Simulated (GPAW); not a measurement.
## PtS2: what the settings do to the optical spectrum

Aim: to see which settings the spectrum of PtS2 depends on, and what each costs.

Program: GPAW 26.7.0. Level of theory: DFT, PBE, plane-wave PAW (GPAW data sets), scalar-relativistic, RPA, optical limit. Results are calculated unless marked as measured.

**1. The starting structure**

Symmetry: P-3m1, No. 164, trigonal system. The conventional cell has a = 3.543 Å, b = 3.543 Å, c = 5.039 Å, α = 90.00°, β = 90.00°, γ = 120.00°. Nearest to Pt lie 6 S at 2.34 Å. S has 3 Pt at 2.34 Å nearest. Farther neighbours and most contacts between anions are not listed.

**2. Ground state**

First the ground state: is it a metal or has it a gap?

This step: DFT, PBE, plane-wave PAW (GPAW data sets), scalar-relativistic, ground state (GPAW 26.7.0).

gs.py

```python
from ase import Atoms
from ase.dft.bandgap import bandgap
from gpaw import GPAW, PW, FermiDirac

atoms = Atoms(['Pt', 'S', 'S'],
              cell=[[3.543200000006, 0.000000000000, 0.000000000000],
                    [-1.771600000003, 3.068501210694, 0.000000000000],
                    [0.000000000000, 0.000000000000, 5.038800000000]],
              scaled_positions=[[0.000000000000, 0.000000000000, 0.000000000000],
                                [0.666666666667, 0.333333333333, 0.773000000000],
                                [0.333333333333, 0.666666666667, 0.227000000000]],
              pbc=[True, True, True])
atoms.calc = GPAW(mode=PW(400), xc='PBE', kpts={'size': (9, 9, 5), 'gamma': True},
                  occupations=FermiDirac(0.05), maxiter=150, txt='gs.txt')
print('energy (eV)', atoms.get_potential_energy())
print('Fermi level (eV)', atoms.calc.get_fermi_level())
print('valence electrons', atoms.calc.get_number_of_electrons())
print('gap (eV)', bandgap(atoms.calc, output=None)[0])
print('direct gap (eV)', bandgap(atoms.calc, direct=True, output=None)[0])
atoms.calc.write('gs.gpw')
```

On the command line:

```
> OMP_NUM_THREADS=1 python gs.py
```

Numbers of over 12 decimals in the logs are rounded to 6 here.

The log of the run:

```text
__  _  _
 | _ |_)|_||  |
 |__||  | ||/\| - 26.7.0

Versions:
  Python: 3.12.14
  ASE:    3.29.0
  Numpy:  2.5.5
  Scipy:  1.18.1
  Libxc:  7.0.0

Input parameters:
  mode=PW(ecut=400.0),
  kpts=MonkhorstPack(size=(9, 9, 5), gamma=True),
  maxiter=150,
  occupations=Occupations(name='fermi-dirac', width=0.05, fixmagmom=False),
  xc=XC(name='PBE')

Diagonalizing LCAO Hamiltonian
Converting LCAO to pw mode

            S

[...]
|         18 |        15.265 |     0.000 |
|         19 |        15.265 |     0.000 |

Gap: 0.992 eV
Transition (v -> c):
  (s=0, k=12, n=13, [0.22, 0.00, -0.20]) -> (s=0, k=22, n=14, [0.33, 0.00, -0.20])
Direct/indirect transitions are different
Direct gap: 1.041 eV
Transition at: (s=0, k=12, n=13, [0.22, 0.00, -0.20])

--- standard output ---
energy (eV) -15.440268
Fermi level (eV) 7.869411
valence electrons 28.0
gap (eV) 0.991705
direct gap (eV) 1.040553
[key lines of the parts left out:]
Converged in 9 steps
Free energy:     -15.440270
dipole moment: (-6.145617, -10.644521, -17.479417)  # |e|*Ang
```

Wall time 20 s (1 thread of Arm Neoverse V1, shared host); peak memory 0.17 GiB.

Read-outs, printed or worked out from the files:

| Quantity | Value |
| --- | --- |
| energy | -15.44 eV |
| Fermi energy | 7.869 eV |
| gap on the k-mesh | 0.9917 eV |
| direct gap on the mesh | 1.041 eV |
| electrons | 28 |

There is a gap, 0.99 eV on this mesh (points off the mesh can give less), so no carriers' term is needed.

**3. Bands for the response**

The response needs many more empty bands than the density does.

This step: DFT, PBE, plane-wave PAW (GPAW data sets), scalar-relativistic, bands at fixed density (GPAW 26.7.0).

nscf.py

```python
from ase.dft.bandgap import bandgap
from gpaw import GPAW, FermiDirac

calc = GPAW('gs.gpw').fixed_density(kpts={'size': (18, 18, 12), 'gamma': True}, nbands=48, convergence={'bands': 42},
                                    occupations=FermiDirac(0.001), txt='nscf.txt')
print('gap (eV)', bandgap(calc, output=None)[0])
print('direct gap (eV)', bandgap(calc, direct=True, output=None)[0])
print('top band over the Fermi level (eV)', min(calc.get_eigenvalues(kpt=k)[41] for k in range(len(calc.get_ibz_k_points()))) - calc.get_fermi_level())
calc.write('full.gpw', mode='all')
```

On the command line:

```
> OMP_NUM_THREADS=1 python nscf.py
```

The log of the run:

```text
Diagonalizing LCAO Hamiltonian
Converting LCAO to pw mode
convergence criteria:
- Maximum integral of absolute [eigenst]ate change: 4e-08 eV^2 / valence electron
maximum number of iterations: 150

SCF iterations
|iter     |      energy | eigst |  dens |
|iter:   1||             | +3.32 |       |
|iter:   2||             | +2.02 |       |
|iter:   3||             | +1.02 |       |
[...]
|iter:  11||             | -6.12 |       |
|iter:  12||             | -6.82 |       |
|iter:  13||             | -7.43c|       |
SCF steps: 13
  __  _  _
 | _ |_)|_||  |
 |__||  | ||/\| - 26.7.0

Versions:
  Python: 3.12.14
  ASE:    3.29.0
  Numpy:  2.5.5
  Scipy:  1.18.1
  Libxc:  7.0.0

Input parameters:
  mode=PW(ecut=400.0),
  convergence={'bands': 42},
  gpts=array([18, 18, 24]),
  kpts=MonkhorstPack(size=(18, 18, 12), gamma=True),
  maxiter=150,
  nbands=48,
  occupations=Occupations(name='fermi-dirac', width=0.001, fixmagmom=False),
  parallel={},
  xc=XC(name='PBE')

--- standard output ---
gap (eV) 0.704217
direct gap (eV) 0.947121
top band over the Fermi level (eV) 28.100086
```

Run time: 7.9 min. Hardware: 1 thread; peak memory 0.55 GiB.

Read-outs, printed or worked out from the files:

| Item | Value |
| --- | --- |
| gap on the k-mesh | 0.7042 eV |
| direct gap on the mesh | 0.9471 eV |

**4. Dielectric function, RPA**

Transitions between filled and empty bands, summed over the zone, give the optical response, so mesh, band count and broadening shape it.

The induced potential is part of this response.

This step: DFT, PBE, plane-wave PAW (GPAW data sets), scalar-relativistic, RPA, optical limit (GPAW 26.7.0).

df.py

```python
from gpaw.response.df import DielectricFunction

df = DielectricFunction('full.gpw', frequencies={'type': 'nonlinear', 'domega0': 0.03, 'omega2': 8},
                        ecut=50,
                        eta=0.2,
                        nbands=42,
                        txt='df.txt')
for direction in ['x', 'z']:
    df.get_dielectric_function(xc='RPA', direction=direction, filename=f'df_{direction}.csv')
```

On the command line:

```
> OMP_NUM_THREADS=1 python df.py
```

The log of the run:

```text
Using integrator: PointIntegrator
NonLinearFrequencyDescriptor(from 0.000 to 86.247 eV, 527 points)
Nonperiodic BCs:  [False False False]
Using integrator: PointIntegrator
NonLinearFrequencyDescriptor(from 0.000 to 86.247 eV, 527 points)
Nonperiodic BCs:  [False False False]

Calculating chi0 body with:
    Ground state adapter containing:
    Number of spins: 1
    Number of kpoints: 3888
    Number of irreducible kpoints: 394
    Number of completely occupied states: 14
    Number of partially occupied states: 14

    Linear response parametrization:
    q_c: [0.0, 0.0, 0.0]
[...]
Calculating chi0 optical extensions with:
    Ground state adapter containing:
    Number of spins: 1
    Number of kpoints: 3888
    Number of irreducible kpoints: 394
    Number of completely occupied states: 14
    Number of partially occupied states: 14

    Linear response parametrization:
    Number of frequency points: 527
    Planewave cutoff: 50.0
    Number of bands: 42
    Number of planewaves: 41
    Broadening (eta): 0.2
Integrating chi0 head and wings.

Symmetries of q_c:
    Direct symmetries (Uq -> q): 12
    Indirect symmetries (TUq -> q): 0
In total 12 allowed symmetries.

394 groups of equivalent kpoints. 89.866255% reduction.

Integral kind: spectral function wings
```

Wall time 68 s (1 thread); peak memory 0.32 GiB.

Read-outs, printed or worked out from the files:

```
electronic dielectric constant ε∞, mean over x, y and z (by symmetry where fewer were run) : 14.14
```

Sum at mesh points, not converged in k; values under the direct gap are tails of Lorentzian lines. The Im ε by photon energy; read off at these points:

```tsv
photon energy (eV)	E ∥ x	E ∥ z
0.00	0	0
0.50	0.632	0.531
1.00	2.45	3.10
1.50	9.92	6.60
1.63	13.0	7.07
2.00	15.5	5.80
2.43	17.4	4.94
2.50	17.4	4.94
3.00	15.3	5.69
3.50	13.7	5.17
4.00	9.92	2.77
4.50	6.81	1.85
5.00	4.73	1.32
5.50	4.36	1.61
6.00	4.63	3.13
6.50	4.89	3.45
6.71	5.42	3.59
7.00	6.05	3.43
7.50	6.65	3.07
7.91	6.87	3.01
8.00	6.84	2.96
8.50	5.88	2.84
9.00	4.08	3.17
9.50	2.73	3.22
10.00	2.23	2.93
10.50	2.38	3.19
11.00	2.48	3.03
11.50	2.59	3.11
12.00	2.88	3.45
12.50	3.05	3.08
13.00	2.73	2.91
13.50	2.33	2.55
14.00	2.02	2.29
14.50	1.69	2.09
15.00	1.49	2.04
15.50	1.37	1.94
16.00	1.22	1.85
16.50	1.15	1.78
17.00	1.08	1.73
17.50	0.954	1.56
18.00	0.830	1.47
18.50	0.759	1.33
19.00	0.694	1.23
19.50	0.656	1.20
```

**5. Coarser mesh, 6×6×6**

A change of the response mesh tests the sum over the zone.

This step: DFT, PBE, plane-wave PAW (GPAW data sets), scalar-relativistic, bands at fixed density (GPAW 26.7.0).

Edit nscf.py of step 3 so:

```diff
@@ -3,3 +3,3 @@
 
-calc = GPAW('gs.gpw').fixed_density(kpts={'size': (18, 18, 12), 'gamma': True}, nbands=48, convergence={'bands': 42},
+calc = GPAW('gs.gpw').fixed_density(kpts={'size': (6, 6, 6), 'gamma': True}, nbands=48, convergence={'bands': 42},
                                     occupations=FermiDirac(0.001), txt='nscf.txt')
```

On the command line:

```
> OMP_NUM_THREADS=1 python nscf.py
```

The log of the run:

```text
Diagonalizing LCAO Hamiltonian
Converting LCAO to pw mode
convergence criteria:
- Maximum integral of absolute [eigenst]ate change: 4e-08 eV^2 / valence electron
maximum number of iterations: 150

SCF iterations
|iter     |      energy | eigst |  dens |
|iter:   1||             | +3.32 |       |
|iter:   2||             | +2.02 |       |
|iter:   3||             | +1.04 |       |
[...]
|iter:  12||             | -6.40 |       |
|iter:  13||             | -6.95 |       |
|iter:  14||             | -7.54c|       |
SCF steps: 14
  __  _  _
 | _ |_)|_||  |
 |__||  | ||/\| - 26.7.0

Versions:
  Python: 3.12.14
  ASE:    3.29.0
  Numpy:  2.5.5
  Scipy:  1.18.1
  Libxc:  7.0.0

Input parameters:
  mode=PW(ecut=400.0),
  convergence={'bands': 42},
  gpts=array([18, 18, 24]),
  kpts=MonkhorstPack(size=(6, 6, 6), gamma=True),
  maxiter=150,
  nbands=48,
  occupations=Occupations(name='fermi-dirac', width=0.001, fixmagmom=False),
  parallel={},
  xc=XC(name='PBE')

--- standard output ---
gap (eV) 0.894901
direct gap (eV) 1.437028
top band over the Fermi level (eV) 28.220230
```

Run time: 45 s. Hardware: 1 thread; peak memory 0.2 GiB.

Numbers from this step:

```
gap on the k-mesh      : 0.8949 eV
direct gap on the mesh : 1.437 eV
```

Against step 3 (now k-mesh 6×6×6), the gap on the k-mesh goes from 0.70 to 0.89 eV and the direct gap on the mesh goes from 0.947 eV to 1.44 eV. The gap moves the expected way: the denser mesh comes nearer the band edges.

**6. Dielectric function on the coarser mesh, 6×6×6**

This step: DFT, PBE, plane-wave PAW (GPAW data sets), scalar-relativistic, RPA, optical limit (GPAW 26.7.0).

Edit df.py of step 4 so:

```diff
@@ -7,3 +7,3 @@
                         txt='df.txt')
-for direction in ['x', 'z']:
+for direction in ['x']:
     df.get_dielectric_function(xc='RPA', direction=direction, filename=f'df_{direction}.csv')
```

On the command line:

```
> OMP_NUM_THREADS=1 python df.py
```

The log of the run:

```text
Using integrator: PointIntegrator
NonLinearFrequencyDescriptor(from 0.000 to 86.247 eV, 527 points)
Nonperiodic BCs:  [False False False]
Using integrator: PointIntegrator
NonLinearFrequencyDescriptor(from 0.000 to 86.247 eV, 527 points)
Nonperiodic BCs:  [False False False]

Calculating chi0 body with:
    Ground state adapter containing:
    Number of spins: 1
    Number of kpoints: 216
    Number of irreducible kpoints: 34
    Number of completely occupied states: 14
    Number of partially occupied states: 14

    Linear response parametrization:
    q_c: [0.0, 0.0, 0.0]
[...]
Calculating chi0 optical extensions with:
    Ground state adapter containing:
    Number of spins: 1
    Number of kpoints: 216
    Number of irreducible kpoints: 34
    Number of completely occupied states: 14
    Number of partially occupied states: 14

    Linear response parametrization:
    Number of frequency points: 527
    Planewave cutoff: 50.0
    Number of bands: 42
    Number of planewaves: 41
    Broadening (eta): 0.2
Integrating chi0 head and wings.

Symmetries of q_c:
    Direct symmetries (Uq -> q): 12
    Indirect symmetries (TUq -> q): 0
In total 12 allowed symmetries.

34 groups of equivalent kpoints. 84.259259% reduction.

Integral kind: spectral function wings
```

Elapsed: 8 s, on 1 thread; peak memory 0.27 GiB.

Numbers from this step:

- electronic dielectric constant ε∞ along x: 17.13

The sum runs over mesh points 0.34 Å⁻¹ apart with no interpolation, so peaks are partly noise of the mesh, and static values can be far off.

The runs together. The Im ε by photon energy; read off at these points:

```tsv
photon energy (eV)	base run	dielectric function on the coarser mesh, 6×6×6
0.00	0	0
0.50	0.632	0.629
1.00	2.45	2.12
1.50	9.92	11.4
2.00	15.5	17.6
2.43	17.4	17.9
2.50	17.4	18.7
2.59	17.2	19.0
3.00	15.3	15.3
3.50	13.7	12.4
4.00	9.92	10.4
4.50	6.81	6.65
5.00	4.73	4.91
5.50	4.36	4.45
6.00	4.63	4.45
6.50	4.89	4.40
7.00	6.05	6.39
7.50	6.65	6.04
7.91	6.87	6.87
8.00	6.84	7.20
8.50	5.88	6.21
9.00	4.08	4.08
9.50	2.73	2.58
10.00	2.23	2.04
10.50	2.38	2.40
11.00	2.48	2.38
11.50	2.59	2.84
12.00	2.88	2.79
12.50	3.05	3.06
13.00	2.73	2.50
13.50	2.33	2.28
14.00	2.02	2.19
14.50	1.69	1.68
15.00	1.49	1.58
15.50	1.37	1.38
16.00	1.22	1.14
16.50	1.15	1.19
17.00	1.08	1.06
17.50	0.954	0.909
18.00	0.830	0.803
18.50	0.759	0.789
19.00	0.694	0.686
19.50	0.656	0.677
```

ε∞ along x goes from 16.6 to 17.1, in 9.8 % of the base run's time with the bands' step included (this step alone took 8 s, against 68 s). The two runs hold different numbers of directions, so their times don't compare closely.

**7. Outcome**

```json
{
  "electronic dielectric constant ε∞, mean over x, y and z (by symmetry where fewer were run) (RPA)": "14.1"
}
```

What this shows: ε∞ moves in “dielectric function on the coarser mesh, 6×6×6, E ∥ x” (+3 %). On the mesh the gap is 0.70 eV and the least direct gap 0.95 eV, so on this mesh the band edges lie at different points. Excitons and phonon-assisted transitions are missing; PBE gaps are as a rule too small, which pulls the onset down and ε∞ up. Spin-orbit coupling is left out although heavy atoms are present. In this version of GPAW the matrix elements of the optical limit are incomplete, which can lower ε − 1 by up to a tenth where first-row anions or d states rule, and shift it by more in d metals. In the base run the sum runs over mesh points 0.11 Å⁻¹ apart with no interpolation, so peaks are partly noise of the mesh; over so small a direct gap single mesh points weigh heavily, so ε∞, n and their changes from run to run can be far off.

[Machine, clock and banner lines and Python warnings are left out of the logs.]

[Logs are printed without paths, hosts, clocks, repeated set-up lines and the standing remarks that a program may print on its own settings, such as how far it seeks lower states.]

[Hosts, paths, dates, database ids (printed as entryN), source tags and the programs' standing remarks are cut or masked in the printed files.]
